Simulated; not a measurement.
# Static dielectric constant and longitudinal phonon frequencies of YTlO₂ along the c axis

An insulator's static dielectric constant sets how strongly charged defects are screened, and its longitudinal frequencies set the energies at which lattice vibrations scatter carriers through their electric field. In rhombohedral YTlO₂ (space group R-3m), two infrared-active modes are polarised along c. What constant and which longitudinal frequencies follow from their transverse frequencies and strengths, and how wrong is it to treat each mode by itself? The first evaluation below contains an error, which a check exposes and which is then corrected.

## From the equation of motion to ε(ω)

Let $Q_j$ be the mass-weighted amplitude of mode $j$ and $E$ the macroscopic field along c. For small, undamped vibrations

$$\ddot Q_j=-\omega_j^2Q_j+p_jE,\qquad p_j=\sum_\kappa \frac{Z^*_\kappa e\,\xi_{\kappa j}}{\sqrt{M_\kappa}},$$

where $Z^*_\kappa$ is the Born effective charge of atom $\kappa$, $M_\kappa$ its mass and $\xi_{\kappa j}$ its component of the normalised eigenvector. At frequency $\omega$, $\ddot Q_j=-\omega^2Q_j$, hence

$$Q_j=\frac{p_jE}{\omega_j^2-\omega^2}.$$

Each mode adds $p_jQ_j/\Omega$ to the polarisation, $\Omega$ without an index being the cell volume. The electrons add $\varepsilon_0(\varepsilon_\infty-1)E$, with $\varepsilon_\infty$ taken as constant because the phonon energies lie far below the gap. From $D=\varepsilon_0E+P=\varepsilon_0\varepsilon(\omega)E$,

$$\varepsilon(\omega)=\varepsilon_\infty+\sum_j\frac{\Omega_j^2}{\omega_j^2-\omega^2},\qquad \Omega_j^2=\frac{S_je^2}{\varepsilon_0\Omega u},$$

where $S_j$ is $p_j^2$ in units of $e^2/u$. The static constant is $\varepsilon(0)$.

## Longitudinal modes

For a wave travelling along c without free charge, $D=0$ while $E\neq0$, so the longitudinal frequencies are the zeros of $\varepsilon(\omega)$. If only one mode is kept,

$$\omega_L^2=\omega_j^2+\frac{\Omega_j^2}{\varepsilon_\infty}.$$

This ignores that both modes feel the same field. With both kept, set $x=\omega^2$ and multiply $\varepsilon=0$ by $(\omega_1^2-x)(\omega_2^2-x)/\varepsilon_\infty$:

$$(\omega_1^2-x)(\omega_2^2-x)+\frac{\Omega_1^2}{\varepsilon_\infty}(\omega_2^2-x)+\frac{\Omega_2^2}{\varepsilon_\infty}(\omega_1^2-x)=0.$$

Collecting powers gives $x^2-\sigma x+\Pi=0$, with

$$\sigma=\omega_1^2+\omega_2^2+\frac{\Omega_1^2+\Omega_2^2}{\varepsilon_\infty},\qquad \Pi=\omega_1^2\omega_2^2\,\frac{\varepsilon(0)}{\varepsilon_\infty}.$$

The roots add to $\sigma$ and multiply to $\Pi$. The product is the generalised Lyddane–Sachs–Teller relation,

$$\frac{\omega_{L1}^2\,\omega_{L2}^2}{\omega_1^2\,\omega_2^2}=\frac{\varepsilon(0)}{\varepsilon_\infty}.$$

Between the poles $\varepsilon$ rises steadily from $-\infty$ to $+\infty$, and above the upper pole from $-\infty$ to $\varepsilon_\infty$. One zero therefore lies between the transverse frequencies and one above both.

## Data

The starting structure came from the Materials Project, a database of computed crystals; it need not be the stable polymorph.

| quantity | symbol | value | unit | origin |
| --- | --- | --- | --- | --- |
| volume of the primitive cell | $\Omega$ | 63.754 | Å³ | computed [1] |
| electronic dielectric constant along this axis | $\varepsilon_\infty$ | 6.137 | – | computed [1] |
| transverse frequency of polar mode 1 | $\omega_1$ | 60.37 | cm⁻¹ | computed [1] |
| oscillator strength of mode 1, the squared mode charge (Σ Z* e/√M)² | $S_1$ | 0.4922 | e²/u | computed [1] |
| transverse frequency of polar mode 2 | $\omega_2$ | 286.0 | cm⁻¹ | computed [1] |
| oscillator strength of mode 2, the squared mode charge (Σ Z* e/√M)² | $S_2$ | 0.9847 | e²/u | computed [1] |

[1] Computed: unnamed code, DFT LDA, scalar-relativistic, plane waves, PAW.

Constants: $e$ = 1.6022×10⁻¹⁹ C; $u$ = 1.6605×10⁻²⁷ kg; $e^2/4\pi\varepsilon_0$ = 14.4 eV Å; $c$ = 2.9979×10⁸ m/s.

The runs behind the computed values (settings):

| task | program | k mesh | cutoff | occupations | volume an atom (Å³) | gap on the mesh (eV) |
| --- | --- | --- | --- | --- | --- | --- |
| phonons by linear response | unnamed code | 9×9×9 | 420 eV | fixed | 15.938 | 1.73 |

## First evaluation

All unit conversions can be gathered in one factor, so that $\Omega_j^2=KS_j/\Omega$ comes out in cm⁻²:

$$K=\frac{e^2}{\varepsilon_0\,u\,\text{Å}^3(2\pi c)^2}.$$

The electrostatic factor is 14.4 eV Å. One factor $e$ turns eV into joules, $10^{-20}$ turns Å² into m², and 100 turns metres into centimetres:

$$K=\frac{14.4\times1.6022\times10^{-19}}{1.6605\times10^{-27}\times10^{-20}\times(2\pi\times2.9979\times10^{8}\times100)^2}=3.9160\times10^{6}\ \text{cm}^{-2}\,\text{Å}^3\,u/e^2.$$

In round numbers this gives $\Omega_1^2\approx3.0\times10^4$ and $\Omega_2^2\approx6.0\times10^4$ cm⁻², and an ionic part of $\varepsilon(0)$ of about 9.

## A check in SI units

Since the whole ionic part is proportional to $K$, the factor deserves a second route. With the rough value $\varepsilon_0\approx8.9\times10^{-12}$ F/m, $e^2/(\varepsilon_0u\,\text{Å}^3)$ is about $1.7\times10^{30}$ s⁻². Division by $(2\pi c)^2=3.548\times10^{22}$ cm² s⁻² gives $K\approx4.8\times10^7$, some twelve times the value above.

The fault is in the electrostatic factor. The 14.4 eV Å is $e^2/4\pi\varepsilon_0$, whereas the formula contains $e^2/\varepsilon_0$, which is $4\pi$ times larger. The ionic part was too small by the same factor.

## Corrected values

$$K=\frac{4\pi\times14.4\times1.6022\times10^{-19}}{1.6605\times10^{-27}\times10^{-20}\times(2\pi\times2.9979\times10^{8}\times100)^2}=4.9210\times10^{7}\ \text{cm}^{-2}\,\text{Å}^3\,u/e^2$$

$$\Omega_1^2=\frac{4.9210\times10^7\times0.4922}{63.754}=3.799\times10^5\ \text{cm}^{-2}$$

$$\Omega_2^2=\frac{4.9210\times10^7\times0.9847}{63.754}=7.601\times10^5\ \text{cm}^{-2}$$

The static constant is

$$\varepsilon(0)=6.137+\frac{3.799\times10^5}{60.37^2}+\frac{7.601\times10^5}{286.0^2}=119.7.$$

Mode 1 supplies about 104 of this, although its strength is only half that of mode 2.

Mode 2 taken alone gives

$$\omega_{L2}^{\rm alone}=\sqrt{286.0^2+\frac{7.601\times10^5}{6.137}}=453.5\ \text{cm}^{-1}.$$

The same formula puts mode 1 alone at roughly 260 cm⁻¹.

For the coupled modes,

$$\sigma=60.37^2+286.0^2+\frac{3.799\times10^5+7.601\times10^5}{6.137}=2.7120\times10^5\ \text{cm}^{-2}$$

$$\Pi=\frac{60.37^2\times286.0^2\times119.7}{6.137}=5.8145\times10^9\ \text{cm}^{-4}$$

$$\omega_{L1}=\sqrt{\tfrac12\left[2.7120\times10^5-\sqrt{(2.7120\times10^5)^2-4\times5.8145\times10^9}\right]}=153.2\ \text{cm}^{-1}$$

$$\omega_{L2}=\sqrt{\tfrac12\left[2.7120\times10^5+\sqrt{(2.7120\times10^5)^2-4\times5.8145\times10^9}\right]}=497.7\ \text{cm}^{-1}$$

The Lyddane–Sachs–Teller product confirms the root-finding:

$$6.137\times\left(\frac{153.2}{60.37}\times\frac{497.7}{286.0}\right)^2=119.7.$$

Between each transverse frequency and the zero above it $\varepsilon$ is negative. These are the two bands of high reflectivity, with edges that damping would round.

| quantity | by hand | reference | unit | hand value less reference |
| --- | --- | --- | --- | --- |
| strongest mode taken alone, against the diagonalisation of the dynamical matrix with the macroscopic field (longitudinal mode next above it) | 453.5 | 497.7 (a) | cm⁻¹ | −44 (−8.9 %) |
| highest zero of ε(ω), against the diagonalisation of the dynamical matrix with the macroscopic field | 497.7 | 497.7 (a) | cm⁻¹ | 0 (+0.0 %) |
| static dielectric constant, against the relaxed-ion tensor of the same run | 119.7 | 119.7 (a) | – | 0 (+0.0 %) |

(a) Full calculation, as in [1].

## What the comparison shows

The references are results of the same LDA calculation, not measurements. The exact agreement of $\varepsilon(0)$ and of the upper zero checks units and bookkeeping only, because the two routes are mathematically equivalent.

The isolated treatment is the real approximation, and it puts the upper longitudinal mode 44 cm⁻¹, or 8.9 %, too low. The cause can be shown from $\varepsilon(\omega)$. Near 500 cm⁻¹ mode 1 is driven far above its resonance and contributes about −1.6, so mode 2 vibrates in a background of about 4.6 instead of 6.1. Weaker screening raises its frequency, and this accounts for the whole miss.

The lower mode fares worse: the isolated value is some 100 cm⁻¹ above the true zero. The isolated squares also add to $\sigma$, so what one mode lacks the other has in excess.

## How far to trust the numbers for YTlO₂

The static constant is the fragile result, since its main term varies as $1/\omega_1^2$. An error of 20 % in so low a frequency is plausible for LDA; with the strengths held fixed, it would move $\varepsilon(0)$ to roughly 90 or 180. The calculation supports a constant of order one hundred, not its third digit. Charge counting makes thallium Tl⁺, whose lone pair often favours off-centre positions; that this softens mode 1 is a conjecture.

The upper longitudinal frequency is sturdier. LDA tends to overestimate $\varepsilon_\infty$, which lowers the longitudinal frequencies, but a 10 % excess would lower this one by at most about 4 %.

## Range of validity

- **Temperature:** The formula for $\varepsilon(\omega)$ needs small, weakly damped vibrations. At room temperature the thermal energy, roughly 200 cm⁻¹, far exceeds that of mode 1, so anharmonic shifts may matter; temperature-dependent phonon calculations or molecular dynamics then take over.
- **Size and direction:** The longitudinal result holds for waves along c that are long compared with the cell, in a crystal much thicker than the wavelength. Oblique waves mix in modes polarised in the plane, and thin films need their own electrostatic boundary conditions.
- **Doping:** Free carriers add their own response to $\varepsilon(\omega)$. Once their plasma frequency approaches the phonon frequencies, coupled plasmon–phonon modes replace the zeros found here.
- **Coupling:** The one-mode formula requires $\Omega_j^2/\varepsilon_\infty$ to be small against the spacing of the squared transverse frequencies. Here it is about $1.2\times10^5$ cm⁻² for mode 2, against a spacing of about $0.8\times10^5$ cm⁻², so all polar modes must be solved together.
- **Strain:** The cell was held fixed, but inversion symmetry forbids a piezoelectric contribution in this structure.

Wall times in the study that this comes from, which may hold more runs than are used here (LDA, YTlO2, 4 atoms, k-mesh 9×9×9, cutoff 420 eV), all on 2 threads of Intel Xeon Platinum 8488C (Sapphire Rapids), shared host:

| run | runs | wall time |
| --- | --- | --- |
| cell relaxation | 2 | 8.6 to 10 s each |
| DFPT phonons | 1 | 3.5 min |
